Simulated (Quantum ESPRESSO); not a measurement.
## The states of the two spins in CrI2

Where do the states of the two spins of CrI2 lie?

Calculated with Quantum ESPRESSO 7.5; PBEsol with U = 3.5 eV on Cr d (ortho-atomic projectors); plane waves with GBRV 1.5 PBEsol potentials, no spin-orbit coupling.

## 1. Set-up

The structure is monoclinic, space group C2/m (No. 12). The conventional cell has a = 7.871 Å, b = 3.947 Å, c = 8.096 Å, α = 90.00°, β = 115.40°, γ = 90.00°. Cr has 6 I at 2.74 to 3.37 Å nearest. Nearest to I lie 3 Cr at 2.74 to 3.37 Å. Farther neighbours and most contacts between anions are not listed.

The cell comes from Materials Project 2023-11-01, a database of computed structures, and need not be the stable phase.

## 2. Ground-state run

This state came out lowest in a comparison of starts that is told elsewhere.

Input file pw.in:

```
&CONTROL
  calculation = 'scf'
  prefix = 'pwscf'
  outdir = './tmp'
  pseudo_dir = './pseudo'
  disk_io = 'low'
/
&SYSTEM
  ibrav = 0
  celldm(1) = 8
  nat = 6
  ntyp = 3
  ecutwfc = 40
  ecutrho = 280
  nbnd = 42
  occupations = 'smearing'
  smearing = 'fd'
  degauss = 0.00367493
  nspin = 2
  starting_magnetization(1) = 0.2143
  starting_magnetization(2) = -0.2143
  starting_magnetization(3) = 0
/
&ELECTRONS
  conv_thr = 1.2d-08
  electron_maxstep = 150
  mixing_beta = 0.3
/
ATOMIC_SPECIES
Cr1    51.9961 cr_pbesol_v1.5.uspp.F.UPF
Cr2    51.9961 cr_pbesol_v1.5.uspp.F.UPF
I     126.9045 i_pbesol_v1.uspp.F.UPF
CELL_PARAMETERS alat
   1.8592316141527   -0.9323355954012    0.0000000000000
   1.8592316141527    0.0000000000000    0.0000000000000
  -0.8202580648915    0.0000000000000    1.7276575429995
ATOMIC_POSITIONS crystal
Cr1     0.0000000000    0.0000000000    0.0000000000
Cr2     0.5000000000    0.0000000000    0.0000000000
I       0.0000000000    0.2763630000    0.7767380000
I       0.5000000000    0.2763630000    0.7767380000
I       0.0000000000    0.7236370000    0.2232620000
I       0.5000000000    0.7236370000    0.2232620000
K_POINTS automatic
3 6 6 0 0 0
HUBBARD {ortho-atomic}
U Cr1-3d 3.5000
U Cr2-3d 3.5000
```

Command:

```bash
OMP_NUM_THREADS=1 mpirun -n 4 pw.x -nk 4 -in pw.in > pw.out
```

What it wrote:

```text
Program PWSCF v.7.5 starts

     Message from routine setup:
     using ibrav=0 with symmetry is DISCOURAGED, use correct ibrav instead

     K-points division:     npool     =       4
     Subspace diagonalization in iterative solution of the eigenvalue problem:

     bravais-lattice index     =            0
     lattice parameter (alat)  =       8.0000  a.u.
     unit-cell volume          =    1533.3221 (a.u.)^3
     number of atoms/cell      =            6
     number of atomic types    =            3
     number of electrons       =        56.00
     number of Kohn-Sham states=           42
     kinetic-energy cutoff     =      40.0000  Ry
     charge density cutoff     =     280.0000  Ry
     scf convergence threshold =      1.2E-08
     mixing beta               =       0.3000
     number of iterations used =            8  plain     mixing
     Exchange-correlation= SLA  PW   PSX  PSC
                           (   1   4  10   8   0   0   0)
     Hubbard projectors: ortho-atomic
     Hubbard parameters of DFT+U (Dudarev formulation) in eV:
     U(Cr1-3d) =  3.5000
     U(Cr2-3d) =  3.5000

     Internal variables: lda_plus_u =T, lda_plus_u_kind = 0

     Internal variables: orbital_resolved =F, hub_pot_fix =F, apply_U = F

     celldm(1)=   8.000000  celldm(2)=   0.000000  celldm(3)=   0.000000
     celldm(4)=   0.000000  celldm(5)=   0.000000  celldm(6)=   0.000000

     crystal axes: (cart. coord. in units of alat)
               a(1) = (   1.859232  -0.932336   0.000000 )
               a(2) = (   1.859232   0.000000   0.000000 )
               a(3) = (  -0.820258   0.000000   1.727658 )

     reciprocal axes: (cart. coord. in units 2 pi/alat)
               b(1) = (  0.000000 -1.072575  0.000000 )
               b(2) = (  0.537857  1.072575  0.255364 )
               b(3) = ( -0.000000  0.000000  0.578818 )

     PseudoPot. # 1 for Cr read from file:
     cr_pbesol_v1.5.uspp.F.UPF
     Pseudo is Ultrasoft + core correction, Zval = 14.0

     PseudoPot. # 2 for Cr read from file:
     cr_pbesol_v1.5.uspp.F.UPF
     Pseudo is Ultrasoft + core correction, Zval = 14.0

     PseudoPot. # 3 for I  read from file:
     i_pbesol_v1.uspp.F.UPF
     Pseudo is Ultrasoft + core correction, Zval =  7.0

     atomic species   valence    mass     pseudopotential
     Cr1              14.00    51.99610     Cr( 1.00)
     Cr2              14.00    51.99610     Cr( 1.00)
     I                 7.00   126.90450     I ( 1.00)

     Starting magnetic structure
     atomic species   magnetization
     Cr1             0.214
     Cr2            -0.214
     I               0.000

      4 Sym. Ops., with inversion, found

   Cartesian axes

     site n.     atom                  positions (alat units)
         1        Cr1    tau(   1) = (   0.0000000   0.0000000   0.0000000  )
         2        Cr2    tau(   2) = (   0.9296158  -0.4661678   0.0000000  )
         3        I      tau(   3) = (  -0.1233028   0.0000000   1.3419373  )
         4        I      tau(   4) = (   0.8063130  -0.4661678   1.3419373  )
         5        I      tau(   5) = (   1.1622763   0.0000000   0.3857203  )
         6        I      tau(   6) = (   2.0918921  -0.4661678   0.3857203  )

     number of k points=    40  Fermi-Dirac smearing, width (Ry)=  0.0037
                       cart. coord. in units 2pi/alat
        k(    1) = (   0.0000000   0.0000000   0.0000000), wk =   0.0092593
        k(    2) = (   0.0000000   0.0000000   0.0964697), wk =   0.0185185
        k(    3) = (   0.0000000   0.0000000   0.1929395), wk =   0.0185185
        k(    4) = (   0.0000000   0.0000000  -0.2894092), wk =   0.0092593
        k(    5) = (   0.0896428   0.1787625   0.0425606), wk =   0.0370370
        [... 35 further k-points ...]

     Dense  grid:   121315 G-vectors     FFT dimensions: (  90,  80,  81)

     Smooth grid:    52353 G-vectors     FFT dimensions: (  72,  60,  64)

     Check: negative core charge=   -0.000002
     Generating pointlists ...
     new r_m :   0.2674 (alat units)  2.1392 (a.u.) for type    1
     new r_m :   0.2674 (alat units)  2.1392 (a.u.) for type    2
     new r_m :   0.2674 (alat units)  2.1392 (a.u.) for type    3

     Initial potential from superposition of free atoms

     starting charge      53.9996, renormalised to      56.0000

     negative rho (up, down):  1.445E-03 1.445E-03

     STARTING HUBBARD OCCUPATIONS:

     =================== HUBBARD OCCUPATIONS ===================
     ------------------------ ATOM    1 ------------------------
     Tr[ns(  1)] (up, down, total) =   3.40000  0.00000  3.40000
     Atomic magnetic moment for atom   1 =   3.40000
     [... lines left out ...]
     ------------------------ ATOM    2 ------------------------
     Tr[ns(  2)] (up, down, total) =   0.00000  3.40000  3.40000
     Atomic magnetic moment for atom   2 =  -3.40000
     [... lines left out ...]
     Number of occupied Hubbard levels =    6.8000

     Atomic wfc used for Hubbard projectors are orthogonalized

     Starting wfcs are   36 randomized atomic wfcs +    6 random wfcs

     Self-consistent Calculation

     iteration #  1     ecut=    40.00 Ry     beta= 0.30
     Davidson diagonalization with overlap
     ethr =  1.00E-02,  avg # of iterations =  5.2

     =================== HUBBARD OCCUPATIONS ===================
     ------------------------ ATOM    1 ------------------------
     Tr[ns(  1)] (up, down, total) =   4.31378  0.25233  4.56611
     Atomic magnetic moment for atom   1 =   4.06144
     [... lines left out ...]
     ------------------------ ATOM    2 ------------------------
     Tr[ns(  2)] (up, down, total) =   0.25234  4.31370  4.56604
     Atomic magnetic moment for atom   2 =  -4.06136
     [... lines left out ...]
     Number of occupied Hubbard levels =    9.1321

     Threshold (ethr) on eigenvalues was too large:
     Diagonalizing with lowered threshold

     Davidson diagonalization with overlap
     ethr =  7.23E-04,  avg # of iterations =  2.5

     negative rho (up, down):  1.422E-03 1.422E-03

     total energy              =    -611.13356287 Ry
     estimated scf accuracy    <       0.43673812 Ry

     total magnetization       =     0.00 Bohr mag/cell
     absolute magnetization    =     8.75 Bohr mag/cell

     iteration #  2     ecut=    40.00 Ry     beta= 0.30
     Davidson diagonalization with overlap
     ethr =  7.80E-04,  avg # of iterations =  3.0

     negative rho (up, down):  1.711E-03 1.711E-03

     total energy              =    -611.20402391 Ry
     estimated scf accuracy    <       0.08129583 Ry

     total magnetization       =    -0.00 Bohr mag/cell
     absolute magnetization    =     8.58 Bohr mag/cell

     [... further iterations left out ...]

     iteration # 10     ecut=    40.00 Ry     beta= 0.30
     Davidson diagonalization with overlap
     ethr =  5.49E-09,  avg # of iterations =  2.2

     negative rho (up, down):  4.134E-03 4.134E-03

     total energy              =    -611.23674100 Ry
     estimated scf accuracy    <       0.00000021 Ry

     total magnetization       =     0.00 Bohr mag/cell
     absolute magnetization    =     8.90 Bohr mag/cell

     iteration # 11     ecut=    40.00 Ry     beta= 0.30
     Davidson diagonalization with overlap
     ethr =  3.84E-10,  avg # of iterations =  4.5

     negative rho (up, down):  4.133E-03 4.133E-03

     Magnetic moment per site  (integrated on atomic sphere of radius R)
     atom   1 (R=0.267)  charge= 12.3906  magn=  3.7592
     atom   2 (R=0.267)  charge= 12.3906  magn= -3.7592
     atom   3 (R=0.267)  charge=  4.1798  magn=  0.0827
     atom   4 (R=0.267)  charge=  4.1798  magn= -0.0827
     atom   5 (R=0.267)  charge=  4.1798  magn=  0.0827
     atom   6 (R=0.267)  charge=  4.1798  magn= -0.0827

     End of self-consistent calculation

     =================== HUBBARD OCCUPATIONS ===================
     ------------------------ ATOM    1 ------------------------
     Tr[ns(  1)] (up, down, total) =   4.28412  0.21421  4.49833
     Atomic magnetic moment for atom   1 =   4.06991
     [... lines left out ...]
     ------------------------ ATOM    2 ------------------------
     Tr[ns(  2)] (up, down, total) =   0.21420  4.28412  4.49832
     Atomic magnetic moment for atom   2 =  -4.06991
     [... lines left out ...]
     Number of occupied Hubbard levels =    8.9966

     [... lines left out ...]
     the Fermi energy is     4.0236 ev

!    total energy              =    -611.23674163 Ry
     estimated scf accuracy    <          6.1E-09 Ry
     smearing contrib. (-TS)   =      -0.00000000 Ry
     internal energy E=F+TS    =    -611.23674163 Ry

     The total energy is F=E-TS. E is the sum of the following terms:
     one-electron contribution =    -374.21976404 Ry
     hartree contribution      =     201.25983440 Ry
     xc contribution           =    -236.35093718 Ry
     ewald contribution        =    -202.05509450 Ry
     Hubbard energy            =       0.12921969 Ry

     total magnetization       =     0.00 Bohr mag/cell
     absolute magnetization    =     8.90 Bohr mag/cell

     convergence has been achieved in  11 iterations

=------------------------------------------------------------------------------=
   JOB DONE.
=------------------------------------------------------------------------------=
```

The job ended after 3.4 min (4 MPI ranks of Arm Neoverse V2, shared host; peak memory 1.5 GiB).

Spin moment in the atom's sphere by atom:

```tsv
atom	spin moment in the atom's sphere (μB)
Cr1	3.76
Cr2	-3.76
I3	0.08
I4	-0.08
I5	0.08
I6	-0.08
```

This step gave:

| Quantity | Value |
| --- | --- |
| smearing term TS | 1.20e-8 eV |
| magnetization | 0 μB |
| absolute magnetization | 8.899 μB |
| final state | antiferromagnetic |

## 3. Projected density of states

Input file projwfc.in:

```
&PROJWFC
  prefix = 'pwscf'
  outdir = './tmp'
  filpdos = 'pdos'
  ngauss = 0
  degauss = 0.01
  DeltaE = 0.05
  Emin = -4.98
  Emax = 9.02
/
```

Command:

```bash
OMP_NUM_THREADS=1 mpirun -n 4 projwfc.x -nk 4 -in projwfc.in > projwfc.out
```

What it wrote:

```text
[banner, memory and clock lines left out]
Program PROJWFC v.7.5 starts

     [... lines left out ...]
     IMPORTANT: XC functional enforced from input :
     Exchange-correlation= PBESOL
                           (   1   4  10   8   0   0   0)
     Any further DFT definition will be discarded
     Please, verify this is what you really want

     G-vector sticks info

     Check: negative core charge=   -0.000002

     negative rho (up, down):  4.133E-03 4.133E-03

     Gaussian broadening (read from input): ngauss,degauss=   0    0.010000

     Calling projwave ....

  Problem Sizes
  natomwfc =           36
  nbnd     =           42
  nkstot   =           80
  npwx     =         6602
  nkb      =          108

     Atomic states used for projection
     (read from pseudopotential files):

     state #   1: atom   1 (Cr1), wfc  1 (l=0 m= 1)
     state #   2: atom   1 (Cr1), wfc  2 (l=1 m= 1)
     state #   3: atom   1 (Cr1), wfc  2 (l=1 m= 2)
     state #   4: atom   1 (Cr1), wfc  2 (l=1 m= 3)
     state #   5: atom   1 (Cr1), wfc  3 (l=0 m= 1)
     state #   6: atom   1 (Cr1), wfc  4 (l=2 m= 1)
     state #   7: atom   1 (Cr1), wfc  4 (l=2 m= 2)
     state #   8: atom   1 (Cr1), wfc  4 (l=2 m= 3)
     state #   9: atom   1 (Cr1), wfc  4 (l=2 m= 4)
     state #  10: atom   1 (Cr1), wfc  4 (l=2 m= 5)
     state #  11: atom   2 (Cr2), wfc  1 (l=0 m= 1)
     state #  12: atom   2 (Cr2), wfc  2 (l=1 m= 1)
     state #  13: atom   2 (Cr2), wfc  2 (l=1 m= 2)
     state #  14: atom   2 (Cr2), wfc  2 (l=1 m= 3)
     state #  15: atom   2 (Cr2), wfc  3 (l=0 m= 1)
     state #  16: atom   2 (Cr2), wfc  4 (l=2 m= 1)
     state #  17: atom   2 (Cr2), wfc  4 (l=2 m= 2)
     state #  18: atom   2 (Cr2), wfc  4 (l=2 m= 3)
     state #  19: atom   2 (Cr2), wfc  4 (l=2 m= 4)
     state #  20: atom   2 (Cr2), wfc  4 (l=2 m= 5)
     state #  21: atom   3 (I  ), wfc  1 (l=0 m= 1)
     state #  22: atom   3 (I  ), wfc  2 (l=1 m= 1)
     state #  23: atom   3 (I  ), wfc  2 (l=1 m= 2)
     state #  24: atom   3 (I  ), wfc  2 (l=1 m= 3)
     state #  25: atom   4 (I  ), wfc  1 (l=0 m= 1)
     state #  26: atom   4 (I  ), wfc  2 (l=1 m= 1)
     state #  27: atom   4 (I  ), wfc  2 (l=1 m= 2)
     state #  28: atom   4 (I  ), wfc  2 (l=1 m= 3)
     state #  29: atom   5 (I  ), wfc  1 (l=0 m= 1)
     state #  30: atom   5 (I  ), wfc  2 (l=1 m= 1)
     state #  31: atom   5 (I  ), wfc  2 (l=1 m= 2)
     state #  32: atom   5 (I  ), wfc  2 (l=1 m= 3)
     state #  33: atom   6 (I  ), wfc  1 (l=0 m= 1)
     state #  34: atom   6 (I  ), wfc  2 (l=1 m= 1)
     state #  35: atom   6 (I  ), wfc  2 (l=1 m= 2)
     state #  36: atom   6 (I  ), wfc  2 (l=1 m= 3)

 [... projections of the bands left out ...]

Lowdin Charges:

     Atom #   1: total charge =  13.0511, s =  2.5546, p =  5.9981, d =  4.4983,
                 spin up      =   8.6063, s =  1.3227,
                 spin up      =   8.6063, p =  2.9995, pz=  0.9998, px=  0.9998, py=  0.9999,
                 spin up      =   8.6063, d =  4.2841, dz2=  0.9826, dxz=  0.9785, dyz=  0.5267, dx2-y2=  0.9790, dxy=  0.8173,
                 spin down    =   4.4448, s =  1.2319,
                 spin down    =   4.4448, p =  2.9987, pz=  0.9996, px=  0.9995, py=  0.9996,
                 spin down    =   4.4448, d =  0.2142, dz2=  0.0164, dxz=  0.0281, dyz=  0.0981, dx2-y2=  0.0263, dxy=  0.0452,
                 polarization =   4.1615, s =  0.0908, p =  0.0008, d =  4.0699,
     Atom #   2: total charge =  13.0510, s =  2.5546, p =  5.9981, d =  4.4983,
                 spin up      =   4.4448, s =  1.2319,
                 spin up      =   4.4448, p =  2.9987, pz=  0.9996, px=  0.9995, py=  0.9996,
                 spin up      =   4.4448, d =  0.2142, dz2=  0.0164, dxz=  0.0281, dyz=  0.0981, dx2-y2=  0.0263, dxy=  0.0452,
                 spin down    =   8.6063, s =  1.3227,
                 spin down    =   8.6063, p =  2.9995, pz=  0.9998, px=  0.9998, py=  0.9999,
                 spin down    =   8.6063, d =  4.2841, dz2=  0.9826, dxz=  0.9785, dyz=  0.5267, dx2-y2=  0.9790, dxy=  0.8173,
                 polarization =  -4.1615, s = -0.0908, p = -0.0008, d = -4.0699,
     Atom #   3: total charge =   7.3712, s =  1.9511, p =  5.4201, d =  0.0000,
                 spin up      =   3.7572, s =  0.9760,
                 spin up      =   3.7572, p =  2.7812, pz=  0.9328, px=  0.9468, py=  0.9016,
                 spin up      =   3.7572, d =  0.0000, dz2=  0.0000, dxz=  0.0000, dyz=  0.0000, dx2-y2=  0.0000, dxy=  0.0000,
                 spin down    =   3.6139, s =  0.9751,
                 spin down    =   3.6139, p =  2.6388, pz=  0.8831, px=  0.9297, py=  0.8261,
                 spin down    =   3.6139, d =  0.0000, dz2=  0.0000, dxz=  0.0000, dyz=  0.0000, dx2-y2=  0.0000, dxy=  0.0000,
                 polarization =   0.1433, s =  0.0009, p =  0.1424, d =  0.0000,
     Atom #   4: total charge =   7.3712, s =  1.9511, p =  5.4201, d =  0.0000,
                 spin up      =   3.6139, s =  0.9751,
                 spin up      =   3.6139, p =  2.6388, pz=  0.8831, px=  0.9297, py=  0.8261,
                 spin up      =   3.6139, d =  0.0000, dz2=  0.0000, dxz=  0.0000, dyz=  0.0000, dx2-y2=  0.0000, dxy=  0.0000,
                 spin down    =   3.7572, s =  0.9760,
                 spin down    =   3.7572, p =  2.7812, pz=  0.9328, px=  0.9468, py=  0.9016,
                 spin down    =   3.7572, d =  0.0000, dz2=  0.0000, dxz=  0.0000, dyz=  0.0000, dx2-y2=  0.0000, dxy=  0.0000,
                 polarization =  -0.1433, s = -0.0009, p = -0.1424, d =  0.0000,
     Atom #   5: total charge =   7.3712, s =  1.9511, p =  5.4201, d =  0.0000,
                 spin up      =   3.7572, s =  0.9760,
                 spin up      =   3.7572, p =  2.7812, pz=  0.9328, px=  0.9468, py=  0.9016,
                 spin up      =   3.7572, d =  0.0000, dz2=  0.0000, dxz=  0.0000, dyz=  0.0000, dx2-y2=  0.0000, dxy=  0.0000,
                 spin down    =   3.6139, s =  0.9751,
                 spin down    =   3.6139, p =  2.6388, pz=  0.8831, px=  0.9297, py=  0.8261,
                 spin down    =   3.6139, d =  0.0000, dz2=  0.0000, dxz=  0.0000, dyz=  0.0000, dx2-y2=  0.0000, dxy=  0.0000,
                 polarization =   0.1433, s =  0.0009, p =  0.1424, d =  0.0000,
     Atom #   6: total charge =   7.3712, s =  1.9511, p =  5.4201, d =  0.0000,
                 spin up      =   3.6139, s =  0.9751,
                 spin up      =   3.6139, p =  2.6388, pz=  0.8831, px=  0.9297, py=  0.8261,
                 spin up      =   3.6139, d =  0.0000, dz2=  0.0000, dxz=  0.0000, dyz=  0.0000, dx2-y2=  0.0000, dxy=  0.0000,
                 spin down    =   3.7572, s =  0.9760,
                 spin down    =   3.7572, p =  2.7812, pz=  0.9328, px=  0.9468, py=  0.9016,
                 spin down    =   3.7572, d =  0.0000, dz2=  0.0000, dxz=  0.0000, dyz=  0.0000, dx2-y2=  0.0000, dxy=  0.0000,
                 polarization =  -0.1433, s = -0.0009, p = -0.1424, d =  0.0000,
     Spilling Parameter:   0.0074
```

Run time: 2.9 s. Hardware: 4 MPI ranks; peak memory 0.49 GiB.

The density of states has structure finer than the step of the table below, so its rows give means over 0.5 eV, whole bins alone (the curve runs from -9.00 to 5.05 eV). Peaks (eV: height): up -3.10: 7.07, -2.65: 5.35, -1.95: 5.9, 4.25: 7.2; down -3.10: 7.07, -2.65: 5.35, -1.95: 5.9, 4.25: 7.2; Cr1 d up -4.55: 0.577, -2.70: 3.13, -1.00: 1.27, 1.00: 1.41; Cr1 d down 3.90: 3.82, 4.25: 3.91; Cr2 d up 3.90: 3.82, 4.25: 3.91.

Gaussian broadening of 0.136 eV on the SCF mesh. The density of states by energy, zero at the Fermi level; means over each step; 7 of 9 lines; values in states/eV/cell:

```tsv
energy (eV)	up	down	Cr1 d up	Cr1 d down	Cr2 d up	Cr2 d down	I3 p up = I4 p down
-6.0	0	0	0	0	0	0	0
-5.5	0.00388	0.00388	5.4e-4	6.1e-6	6.1e-6	5.4e-4	8.1e-5
-5.0	0.537	0.537	0.101	7.9e-4	7.9e-4	0.101	0.0139
-4.5	2.01	2.01	0.369	0.00828	0.00828	0.369	0.199
-4.0	3.59	3.59	0.423	0.0220	0.0220	0.423	0.769
-3.5	3.76	3.76	1.00	0.0282	0.0282	1.00	0.642
-3.0	5.81	5.81	2.51	0.0464	0.0464	2.51	0.902
-2.5	4.94	4.94	1.90	0.0923	0.0923	1.90	0.915
-2.0	5.06	5.06	0.700	0.141	0.141	0.700	1.09
-1.5	3.93	3.93	0.753	0.0468	0.0468	0.753	0.543
-1.0	2.34	2.34	0.759	0.0181	0.0181	0.759	0.464
-0.5	0.0211	0.0211	0.00720	2.2e-4	2.2e-4	0.00720	0.00428
0.0	0	0	0	0	0	0	0
0.5	0.0235	0.0235	0.0148	2.3e-5	2.3e-5	0.0148	6.8e-5
1.0	1.44	1.44	0.904	0.00210	0.00210	0.905	0.00267
1.5	0.543	0.543	0.312	0.00144	0.00144	0.312	1.6e-4
2.0	8.0e-5	8.0e-5	4.2e-5	0	0	4.2e-5	0
2.5	0.0603	0.0603	3.1e-4	0.0266	0.0266	3.1e-4	1.1e-4
3.0	0.629	0.629	0.00326	0.279	0.279	0.00326	0.00381
3.5	3.50	3.50	0.0129	1.90	1.90	0.0129	0.0749
4.0	5.96	5.96	0.0147	3.45	3.45	0.0147	0.104
4.5	4.07	4.07	0.00862	1.69	1.69	0.00862	0.0478
```

## 4. Outcome

- state: antiferromagnetic
- largest moment in a sphere: 3.76 μB

**Reading.** Distinct peaks of the density of states (up) stand at -3.85, -3.10, -2.65, -1.95 and 4.25 eV; the one at 4.25 eV is strongest. These are Kohn–Sham states without spin–orbit coupling, on the mesh of the self-consistent run. The moments are opposed on like sites, so the totals of the two spins are equal and the projections on single atoms show the splitting.

[Logs and program files are shortened in this print: banners, set-up blocks, solver, clock and traceback lines can be left out without a mark of their own.]

[Logs are printed without paths, hosts, clocks, repeated set-up lines and the standing remarks that a program may print on its own settings, such as how far it seeks lower states.]

[Hosts, paths, dates, database ids (printed as entryN), source tags and the programs' standing remarks are cut or masked in the printed files.]

[Where a cell is said to come from a database of computed structures, the database is the Materials Project.]
